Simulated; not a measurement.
In doubt: masses and optical values from hybrid runs of this build are listed as unsure (in some of the runs), which bears on the screening that GW takes from such a start.

System: CaTiO3 (I4/mcm).

The structure is tetragonal, space group I4/mcm (No. 140). Conventional cell: a = 5.498 Å, b = 5.498 Å, c = 7.783 Å, α = 90.00°, β = 90.00°, γ = 90.00°. Nearest to Ca lie 12 O at 2.63 to 2.87 Å. Nearest to Ti lie 6 O at 1.95 Å. Nearest to O lie 2 Ti at 1.95 Å and 4 Ca at 2.75 Å. Nearest to O lie 2 Ti at 1.95 Å and 4 Ca at 2.63 to 2.87 Å. Farther neighbours and most contacts between anions are not listed.

```xyz
10
Lattice="-2.7492 2.7492 3.8914 2.7492 -2.7492 3.8914 2.7492 2.7492 -3.8914" Properties=species:S:1:pos:R:3 pbc="T T T"
Ca    0.0000    2.7492    1.9457
Ca    2.7492    0.0000    1.9457
Ti    0.0000    0.0000    0.0000
Ti    0.0000    0.0000    3.8914
O     0.0000    0.0000    1.9457
O     0.0000    0.0000    5.8371
O     1.2558    4.0050    0.0000
O     1.4934    1.2558    0.0000
O     1.4934   -1.2558    3.8914
O     1.2558    1.4934    3.8914
```

The cell and positions come from the Crystallography Open Database and are kept as given unless a step says otherwise.

Gaps computed with an electronic-structure code without a self-energy: HSE06 3.42 eV.

**Question.** What gap should G0W0 on HSE06 give (4×4×4 mesh, 699 empty bands, screening to 190 eV, hard PAW files)?

About 3.91 eV: on its mesh the run moves the gap from 3.41 eV by +0.50 eV. Bands and cutoff are finite, so the gap is not at the basis limit. The miss can reach some tenths of an eV and take either sign; the mesh is an error of its own.

What the underlying runs cost (HSE06, CaTiO3, 10 atoms, k-mesh 4×4×4), all on 1 × NVIDIA H100 80GB HBM3 (shared by up to 3 runs) with 4 threads of AMD EPYC 7R13 (Zen 3), shared host:

| run | cutoff | empty bands | screening cutoff | frequencies | wall time |
| --- | --- | --- | --- | --- | --- |
| SCF and bands | 420 eV | – | – | – | 22 s |
| G0W0 | 930 eV | 699 | 190 eV | contour deformation | 3.1 min |

[Paths, hosts, dates, memory and timing lines, banners, echoed tables and standing remarks are left out of the program output.]

[Logs are printed without paths, hosts, clocks, repeated set-up lines and the standing remarks that a program may print on its own settings, such as how far it seeks lower states.]

[Runs of the session that timed out or met a known fault of the program may be left out.]

[Cells called generated may have been cut or substituted from an entry of the Crystallography Open Database or the Materials Project.]

[Hosts, paths, dates, database ids (printed as entryN), source tags and the programs' standing remarks are cut or masked in the printed files.]
